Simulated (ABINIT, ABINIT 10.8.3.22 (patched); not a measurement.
# NiO2 (P-3m1): one start, several treatments of the self-energy

Wanted: the gap of NiO2 (P-3m1) under several approximations, with cost.

Method: LDA and many-body steps on it, plane waves, in ABINIT 10.8.3.22 (patched build).

### 1. Starting point

Symmetry: P-3m1, No. 164, trigonal system. The conventional cell has a = 2.799 Å, b = 2.799 Å, c = 4.618 Å, α = 90.00°, β = 90.00°, γ = 120.00°. Nearest to Ni lie 6 O at 1.88 Å. O has 3 Ni at 1.88 Å nearest. Farther neighbours and most contacts between anions are not listed.

The cell and positions are those that the Materials Project relaxed with its own functionals (PBE, PBE+U or r2SCAN), kept fixed.

### 2. Empty states on the mesh, 3×3×2 mesh, 71 bands

This step: ABINIT 10.8.3.22 (patched build); DFT, LDA, plane waves, norm-conserving pseudopotentials.

The sums over transitions need many empty states on a uniform mesh; this step solves for them.

The input, run.abi:

```
acell 3*1.0 Angstrom
rprim 
  2.798781865034 -0.000000000008 0.000000000000
  -1.399390932510 2.423816194775 0.000000000000
  0.000000000000 0.000000000000 4.618273000000
ntypat 2
znucl 28 8
natom 3
typat 1 2 2
xred 
  0.000000000000 0.000000000000 0.500000000000
  0.666666666667 0.333333333333 0.706039000000
  0.333333333333 0.666666666667 0.293961000000
pp_dirpath "pseudos"
pseudos "Ni.upf, O.upf"
ecut 45
ngkpt 3 3 2
nshiftk 1
shiftk 0 0 0
kptopt 1
chksymbreak 0
iscf -2
irdden 1
istwfk *1
nband 71
nbdbuf 6
tolwfr 1e-09
nstep 60
prtvol 0
indata_prefix "in"
outdata_prefix "out"
tmpdata_prefix "tmp"
```

Run with:

```bash
$ abinit run.abi > log
```

Numbers of over 12 decimals in the logs are rounded to 6 here.

Output:

```text
.Version 10.8.3.22 of ABINIT. v10.8.2 released Aug 2026.

 Symmetries : space group P-3 m 1 (#164); Bravais hP (primitive hexag.)
[... echo of the input left out ...]
== DATASET  1 ==================================================================
-   mpi_nproc: 1, omp_nthreads: -1 (-1 if OMP is not activated)

--- !DatasetInfo
iteration_state: {dtset: 1, }
dimensions: {natom: 3, nkpt: 6, mband: 71, nsppol: 1, nspinor: 1, nspden: 1, mpw: 3078, }
cutoff_energies: {ecut:  45.0, pawecutdg:  -1.0, }
[...]
2.17720    2.19022    2.27793    2.31085    2.47385    2.47385    2.52959    2.58680
   2.58680    2.59883    2.68390    2.77947    2.84635    2.84635    2.94540    2.94540
   2.94818    2.94818    2.97906    3.01195    3.01195    3.06039    3.06434
 prteigrs : prtvol=0 or 1, do not print more k-points.

== END DATASET(S) ==============================================================
================================================================================

 -outvars: echo values of variables after computation  --------
            nband          71
             nkpt           6
          spgroup         164
 [... the other variables as echoed above ...]

 Calculation completed.
```

Elapsed: 19 s, on 1 MPI rank of Arm Neoverse V2, shared host; peak memory 0.08 GiB.

This step gave:

| Property | Result |
| --- | --- |
| gap | 1.123 eV |
| k of the valence top | 0, 0, 0.5 |
| k of the conduction bottom | 0.3333, 0, 0.5 |
| least direct gap | 1.661 eV |
| k points computed | 6 |
| lowest point of the top converged band, above the valence top | 69.9510 eV |

On this mesh the gap is 1.123 eV.

The density comes from a self-consistent run that is not shown.

### 3. Screening, 3×3×2 mesh, 35 bands, screening to 114.3 eV

The RPA dielectric matrix is built and inverted for each q.

This step: RPA screening on LDA, plane waves, norm-conserving pseudopotentials.

Edit run.abi of step 2 so:

```diff
@@ -21,10 +21,11 @@
 chksymbreak 0
-iscf -2
-irdden 1
 istwfk *1
-nband 71
-nbdbuf 6
-tolwfr 1e-09
-nstep 60
-prtvol 0
+occopt 1
+irdwfk 1
+optdriver 3
+nband 35
+ecuteps 4.2
+inclvkb 2
+awtr 1
+symchi 1
 indata_prefix "in"
```

Run with:

```bash
$ abinit run.abi > log
```

Output:

```text
.Version 10.8.3.22 of ABINIT. v10.8.2 released Aug 2026.

 Symmetries : space group P-3 m 1 (#164); Bravais hP (primitive hexag.)
[... echo of the input left out ...]
== DATASET  1 ==================================================================
-   mpi_nproc: 1, omp_nthreads: -1 (-1 if OMP is not activated)

--- !DatasetInfo
iteration_state: {dtset: 1, }
dimensions: {natom: 3, nkpt: 6, mband: 35, nsppol: 1, nspinor: 1, nspden: 1, mpw: 3078, }
cutoff_energies: {ecut:  45.0, pawecutdg:  -1.0, }
electrons: {nelect:   3.00000000E+01, charge:   0.00000000E+00, occopt:   1.00000000E+00, tsmear:   1.00000000E-02, }

 SCREENING: Calculation of the susceptibility and dielectric matrices

 Based on a program developped by R.W. Godby, V. Olevano, G. Onida, and L. Reining.
 Incorporated in ABINIT by V. Olevano, G.-M. Rignanese, and M. Torrent.
.Using double precision arithmetic ; gwpc =  8

[... cell and pseudopotentials left out ...]
--------------------------------------------------------------------------------

 ==== K-mesh for the wavefunctions ====
 Number of points in the irreducible wedge :     6
[... list of points left out ...]
 Together with 12 symmetry operations and time-reversal symmetry
 yields    18 points in the full Brillouin Zone.

 ==== Q-mesh for the screening function ====
 Number of points in the irreducible wedge :     6
[... list of points left out ...]
 Together with 12 symmetry operations and time-reversal symmetry
 yields    18 points in the full Brillouin Zone.

 setmesh: FFT mesh size selected  =    18x   18x   36
          total number of points  =        11664

 vcoul_init : cutoff-mode = AUXILIARY_FUNCTION
 q-points for optical limit:   1
     1)      0.000010    0.000020    0.000030

- screening: taking advantage of time-reversal symmetry
- Maximum band index for partially occupied states nbvw = 15
- Remaining bands to be divided among processors   nbcw = 20
- Number of bands treated by each node ~20

 Number of electrons calculated from density =   30.0000; Expected =   30.0000
 average of density, n =  0.141898
 r_s =    1.1894
 omega_plasma =   36.3366 [eV]

 calculating chi0 at frequencies [eV] :
  1    0.000000E+00    0.000000E+00
  2    0.000000E+00    3.633656E+01

--------------------------------------------------------------------------------
  q-point number  1        q = ( 0.000000, 0.000000, 0.000000) [r.l.u.]
--------------------------------------------------------------------------------
[... chi0 elements left out ...]
 For q-point:  0.000010 0.000020 0.000030
  dielectric constant =   9.4252
  dielectric constant without local fields =  11.3919

  Average fulfillment of the sum rule on Im[epsilon] for q-point    1 :     24.76  [%]
[... wings left out ...]
  q-point number  2        q = ( 0.333333, 0.000000, 0.000000) [r.l.u.]
--------------------------------------------------------------------------------
[... chi0 elements left out ...]
  Average fulfillment of the sum rule on Im[epsilon] for q-point    2 :     31.65  [%]

 [... 4 further q-points ...]
```

It took 5.5 s on 1 MPI rank; peak memory 0.14 GiB.

Numbers from this step:

```yaml
eps_infinity_with_local_fields_on_this_mesh_along_the_program_s_q_direction: 9.425
the_same_without_local_fields: 11.39
plasma_frequency: 36.34 eV
plane_waves_in_the_screening_matrix: 99
```

Local fields lower ε∞ by 17 %. On a Γ-centred mesh this coarse the value itself is usually too large, while a short band sum pulls it down.

### 4. G0W0, Godby-Needs plasmon pole

The self-energy is evaluated for the states that the input lists, and the levels follow from it, in one-shot runs by the linearised quasiparticle equation.

This step: G0W0 on LDA, plane waves, norm-conserving pseudopotentials.

Edit run.abi of step 3 so:

```diff
@@ -24,8 +24,19 @@
 irdwfk 1
-optdriver 3
+optdriver 4
 nband 35
+gwcalctyp 0
+ecutsigx 45
+symsigma 1
+nkptgw 3
+kptgw 
+  0.0000000000 0.0000000000 0.5000000000
+  0.3333333333 0.0000000000 0.5000000000
+  0.0000000000 0.0000000000 0.0000000000
+bdgw 
+  13 17
+  14 17
+  14 17
 ecuteps 4.2
-inclvkb 2
-awtr 1
-symchi 1
+irdscr 1
+ppmodel 1
 indata_prefix "in"
```

Run with:

```bash
$ abinit run.abi > log
```

Output:

```text
.Version 10.8.3.22 of ABINIT. v10.8.2 released Aug 2026.

 Symmetries : space group P-3 m 1 (#164); Bravais hP (primitive hexag.)
[... echo of the input left out ...]
== DATASET  1 ==================================================================
-   mpi_nproc: 1, omp_nthreads: -1 (-1 if OMP is not activated)

--- !DatasetInfo
iteration_state: {dtset: 1, }
dimensions: {natom: 3, nkpt: 6, mband: 35, nsppol: 1, nspinor: 1, nspden: 1, mpw: 3078, }
cutoff_energies: {ecut:  45.0, pawecutdg:  -1.0, }
electrons: {nelect:   3.00000000E+01, charge:   0.00000000E+00, occopt:   1.00000000E+00, tsmear:   1.00000000E-02, }

 SIGMA: Calculation of the GW corrections

 Based on a program developped by R.W. Godby, V. Olevano, G. Onida, and L. Reining.
 Incorporated in ABINIT by V. Olevano, G.-M. Rignanese, and M. Torrent.
.Using double precision arithmetic ; gwpc =  8

[... cell and pseudopotentials left out ...]
--------------------------------------------------------------------------------

 ==== K-mesh for the wavefunctions ====
 Number of points in the irreducible wedge :     6
[... list of points left out ...]
 Together with 12 symmetry operations and time-reversal symmetry
 yields    18 points in the full Brillouin Zone.

 ==== Q-mesh for screening function ====
 Number of points in the irreducible wedge :     6
[... list of points left out ...]
 Together with 12 symmetry operations and time-reversal symmetry
 yields    18 points in the full Brillouin Zone.

 vcoul_init : cutoff-mode = AUXILIARY_FUNCTION
 q-points for optical limit:   1
     1)      0.000010    0.000020    0.000030
 setmesh: FFT mesh size selected  =    27x   27x   54
          total number of points  =        39366

 Number of electrons calculated from density =   30.0000; Expected =   30.0000
 average of density, n =  0.141898
 r_s =    1.1894
 omega_plasma =   36.3366 [eV]

 === KS Band Gaps ===
  >>>> For spin  1
   Minimum direct gap =   1.6612 [eV], located at k-point      :   0.3333  0.0000  0.5000
   Fundamental gap    =   1.1231 [eV], Top of valence bands at :   0.0000  0.0000  0.5000
                                       Bottom of conduction at :   0.3333  0.0000  0.5000
 SIGMA fundamental parameters:
 PLASMON POLE MODEL  1
 number of plane-waves for SigmaX                 3021
 number of plane-waves for SigmaC and W             99
 number of plane-waves for wavefunctions          3021
 number of bands                                    35
 number of independent spin polarizations            1
 number of spinorial components                      1
 number of k-points in IBZ                           6
 number of q-points in IBZ                           6
 number of symmetry operations                      12
 number of k-points in BZ                           18
 number of q-points in BZ                           18
 number of frequencies for dSigma/dE                 9
 frequency step for dSigma/dE [eV]                0.25
 number of omega for Sigma on real axis              0
 max omega for Sigma on real axis  [eV]           0.00
 zcut for avoiding poles [eV]                     0.10

 EPSILON^-1 parameters (SCR file):
 dimension of the eps^-1 matrix on file             99
 dimension of the eps^-1 matrix used                99
 number of plane-waves for wavefunctions          3021
 number of bands                                    35
 number of q-points in IBZ                           6
 number of frequencies                               2
 number of real frequencies                          1
 number of imag frequencies                          1

 matrix elements of self-energy operator (all in [eV])

 Perturbative Calculation

--- !SelfEnergy_ee
iteration_state: {dtset: 1, }
kpoint     : [   0.000,    0.000,    0.500, ]
spin       : 1
KS_gap     :    2.183
QP_gap     :    3.132
Delta_QP_KS:    0.949
data: !SigmaeeData |
     Band     E0 <VxcDFT>   SigX SigC(E0)      Z dSigC/dE  Sig(E)    E-E0       E
       13   1.763 -20.493 -24.582   4.891   0.742  -0.348 -19.898   0.595   2.358
       14   1.763 -20.493 -24.582   4.891   0.742  -0.348 -19.898   0.595   2.358
       15   2.907 -27.865 -34.536   7.531   0.711  -0.406 -27.253   0.612   3.519
       16   5.090 -27.229 -23.398  -1.676   0.725  -0.380 -25.668   1.562   6.651
       17   5.090 -27.229 -23.398  -1.676   0.725  -0.380 -25.668   1.562   6.651

--- !SelfEnergy_ee
iteration_state: {dtset: 1, }
kpoint     : [   0.333,    0.000,    0.500, ]
spin       : 1
KS_gap     :    1.661
QP_gap     :    2.528
Delta_QP_KS:    0.866
data: !SigmaeeData |
     Band     E0 <VxcDFT>   SigX SigC(E0)      Z dSigC/dE  Sig(E)    E-E0       E
       14   1.891 -27.949 -34.857   7.725   0.711  -0.407 -27.368   0.581   2.472
[...]
--- !SelfEnergy_ee
iteration_state: {dtset: 1, }
kpoint     : [   0.000,    0.000,    0.000, ]
spin       : 1
KS_gap     :    2.461
QP_gap     :    3.418
Delta_QP_KS:    0.957
data: !SigmaeeData |
     Band     E0 <VxcDFT>   SigX SigC(E0)      Z dSigC/dE  Sig(E)    E-E0       E
[...]
15   2.587 -28.384 -35.500   7.956   0.706  -0.416 -27.791   0.593   3.180
       16   5.048 -27.175 -23.374  -1.666   0.726  -0.378 -25.625   1.550   6.598
       17   5.048 -27.175 -23.374  -1.666   0.726  -0.378 -25.625   1.550   6.598

== END DATASET(S) ==============================================================
================================================================================

 -outvars: echo values of variables after computation  --------
           etotal      0.0000000000E+00
            nband          35
             nkpt           6
          spgroup         164
 [... the other variables as echoed above ...]

 Calculation completed.
```

Wall time 3.8 s (1 MPI rank); peak memory 0.15 GiB.

This step gave:

```
G0W0 gap on the points computed              : 2.005 eV
starting gap on the mesh                     : 1.123 eV
k of the valence top                         : 0, 0, 0.5
k of the conduction bottom                   : 0.3333, 0, 0.5
Z at the valence top                         : 0.711
Z at the conduction bottom                   : 0.725
least direct G0W0 gap on the computed points : 2.527 eV
```

The gap on the mesh goes from 1.12 eV to 2.00 eV, a correction of +0.88 eV.

### 5. G0W0, Engel-Farid plasmon pole

Edit run.abi of step 4 so:

```diff
@@ -40,3 +40,3 @@
 irdscr 1
-ppmodel 1
+ppmodel 4
 indata_prefix "in"
```

Run with:

```bash
$ abinit run.abi > log
```

Output:

```text
.Version 10.8.3.22 of ABINIT. v10.8.2 released Aug 2026.

 Symmetries : space group P-3 m 1 (#164); Bravais hP (primitive hexag.)
[... echo of the input left out ...]
== DATASET  1 ==================================================================
-   mpi_nproc: 1, omp_nthreads: -1 (-1 if OMP is not activated)

--- !DatasetInfo
iteration_state: {dtset: 1, }
dimensions: {natom: 3, nkpt: 6, mband: 35, nsppol: 1, nspinor: 1, nspden: 1, mpw: 3078, }
cutoff_energies: {ecut:  45.0, pawecutdg:  -1.0, }
electrons: {nelect:   3.00000000E+01, charge:   0.00000000E+00, occopt:   1.00000000E+00, tsmear:   1.00000000E-02, }

 SIGMA: Calculation of the GW corrections

 Based on a program developped by R.W. Godby, V. Olevano, G. Onida, and L. Reining.
 Incorporated in ABINIT by V. Olevano, G.-M. Rignanese, and M. Torrent.
.Using double precision arithmetic ; gwpc =  8

[... cell and pseudopotentials left out ...]
--------------------------------------------------------------------------------

 ==== K-mesh for the wavefunctions ====
 Number of points in the irreducible wedge :     6
[... list of points left out ...]
 Together with 12 symmetry operations and time-reversal symmetry
 yields    18 points in the full Brillouin Zone.

 ==== Q-mesh for screening function ====
 Number of points in the irreducible wedge :     6
[... list of points left out ...]
 Together with 12 symmetry operations and time-reversal symmetry
 yields    18 points in the full Brillouin Zone.

 vcoul_init : cutoff-mode = AUXILIARY_FUNCTION
 q-points for optical limit:   1
     1)      0.000010    0.000020    0.000030
 setmesh: FFT mesh size selected  =    27x   27x   54
          total number of points  =        39366

 Number of electrons calculated from density =   30.0000; Expected =   30.0000
[...]
number of plane-waves for wavefunctions          3021
 number of bands                                    35
 number of q-points in IBZ                           6
 number of frequencies                               2
 number of real frequencies                          1
 number of imag frequencies                          1

 matrix elements of self-energy operator (all in [eV])

 Perturbative Calculation

--- !SelfEnergy_ee
iteration_state: {dtset: 1, }
kpoint     : [   0.000,    0.000,    0.500, ]
spin       : 1
KS_gap     :    2.183
QP_gap     :    3.286
Delta_QP_KS:    1.103
data: !SigmaeeData |
     Band     E0 <VxcDFT>   SigX SigC(E0)      Z dSigC/dE  Sig(E)    E-E0       E
       13   1.763 -20.493 -24.582   4.906   0.775  -0.290 -19.859   0.633   2.397
       14   1.763 -20.493 -24.582   4.906   0.775  -0.290 -19.859   0.633   2.397
       15   2.907 -27.865 -34.536   7.673   0.767  -0.305 -27.097   0.769   3.675
[...]
--- !SelfEnergy_ee
iteration_state: {dtset: 1, }
kpoint     : [   0.333,    0.000,    0.500, ]
spin       : 1
KS_gap     :    1.661
QP_gap     :    2.651
Delta_QP_KS:    0.990
data: !SigmaeeData |
     Band     E0 <VxcDFT>   SigX SigC(E0)      Z dSigC/dE  Sig(E)    E-E0       E
[...]
--- !SelfEnergy_ee
iteration_state: {dtset: 1, }
kpoint     : [   0.000,    0.000,    0.000, ]
spin       : 1
KS_gap     :    2.461
QP_gap     :    3.578
Delta_QP_KS:    1.117
data: !SigmaeeData |
     Band     E0 <VxcDFT>   SigX SigC(E0)      Z dSigC/dE  Sig(E)    E-E0       E
[...]
16   5.048 -27.175 -23.374  -1.383   0.770  -0.298 -25.312   1.864   6.912
       17   5.048 -27.175 -23.374  -1.383   0.770  -0.298 -25.312   1.864   6.912

== END DATASET(S) ==============================================================
================================================================================

 -outvars: echo values of variables after computation  --------
           etotal      0.0000000000E+00
            nband          35
             nkpt           6
          spgroup         164
 [... the other variables as echoed above ...]

 Calculation completed.
```

The job ended after 2.9 s (1 MPI rank; peak memory 0.15 GiB).

This step gave:

| Quantity | Value |
| --- | --- |
| G0W0 gap on the points computed | 2.110 eV |
| starting gap on the mesh | 1.123 eV |
| k of the valence top | 0, 0, 0.5 |
| k of the conduction bottom | 0.3333, 0, 0.5 |
| Z at the valence top | 0.767 |
| Z at the conduction bottom | 0.773 |
| least direct G0W0 gap on the computed points | 2.651 eV |

Against G0W0 in ABINIT (3×3×2 mesh, 35 bands, screening to 114.3 eV, Godby-Needs plasmon pole), the gap moves by +0.105 eV.

### 6. G0W0, Hybertsen-Louie plasmon pole

Edit run.abi of step 5 so:

```diff
@@ -40,3 +40,3 @@
 irdscr 1
-ppmodel 4
+ppmodel 2
 indata_prefix "in"
```

Run with:

```bash
$ abinit run.abi > log
```

Output:

```text
.Version 10.8.3.22 of ABINIT. v10.8.2 released Aug 2026.

 Symmetries : space group P-3 m 1 (#164); Bravais hP (primitive hexag.)
[... echo of the input left out ...]
== DATASET  1 ==================================================================
-   mpi_nproc: 1, omp_nthreads: -1 (-1 if OMP is not activated)

--- !DatasetInfo
iteration_state: {dtset: 1, }
dimensions: {natom: 3, nkpt: 6, mband: 35, nsppol: 1, nspinor: 1, nspden: 1, mpw: 3078, }
cutoff_energies: {ecut:  45.0, pawecutdg:  -1.0, }
[...]
Band     E0 <VxcDFT>   SigX SigC(E0)      Z dSigC/dE  Sig(E)    E-E0       E
[...]
16   5.048 -27.175 -23.374  -1.427   0.856  -0.168 -25.142   2.033   7.081
       17   5.048 -27.175 -23.374  -1.427   0.856  -0.168 -25.142   2.033   7.081

== END DATASET(S) ==============================================================
================================================================================

 -outvars: echo values of variables after computation  --------
           etotal      0.0000000000E+00
            nband          35
             nkpt           6
          spgroup         164
 [... the other variables as echoed above ...]

 Calculation completed.
```

The job ended after 3.7 s (1 MPI rank; peak memory 0.15 GiB).

Numbers from this step:

* G0W0 gap on the points computed: 2.906 eV
* starting gap on the mesh: 1.123 eV
* k of the valence top: 0, 0, 0.5
* k of the conduction bottom: 0.3333, 0, 0.5
* least direct G0W0 gap on the computed points: 3.363 eV

Against G0W0 in ABINIT (3×3×2 mesh, 35 bands, screening to 114.3 eV, Godby-Needs plasmon pole), the gap moves by +0.901 eV.

(Continued in part 2 of 2.)

[Paths, hosts, dates, memory and timing lines, banners, echoed tables and standing remarks are left out of the program output.]

[Logs are printed without paths, hosts, clocks, repeated set-up lines and the standing remarks that a program may print on its own settings, such as how far it seeks lower states.]

[Runs of the session that timed out or met a known fault of the program may be left out.]

[Hosts, paths, dates, database ids (printed as entryN), source tags and the programs' standing remarks are cut or masked in the printed files.]

[G0W0 gaps are taken among the corrected bands and points alone; a level outside them can change the order at an edge.]

[Where the unnamed code stands beside ABINIT at settings called matched, ABINIT's density can come from a denser mesh and the files from another edition; pairs whose starting gaps differed by over 0.03 eV were left out, so agreement reads better than it is.]
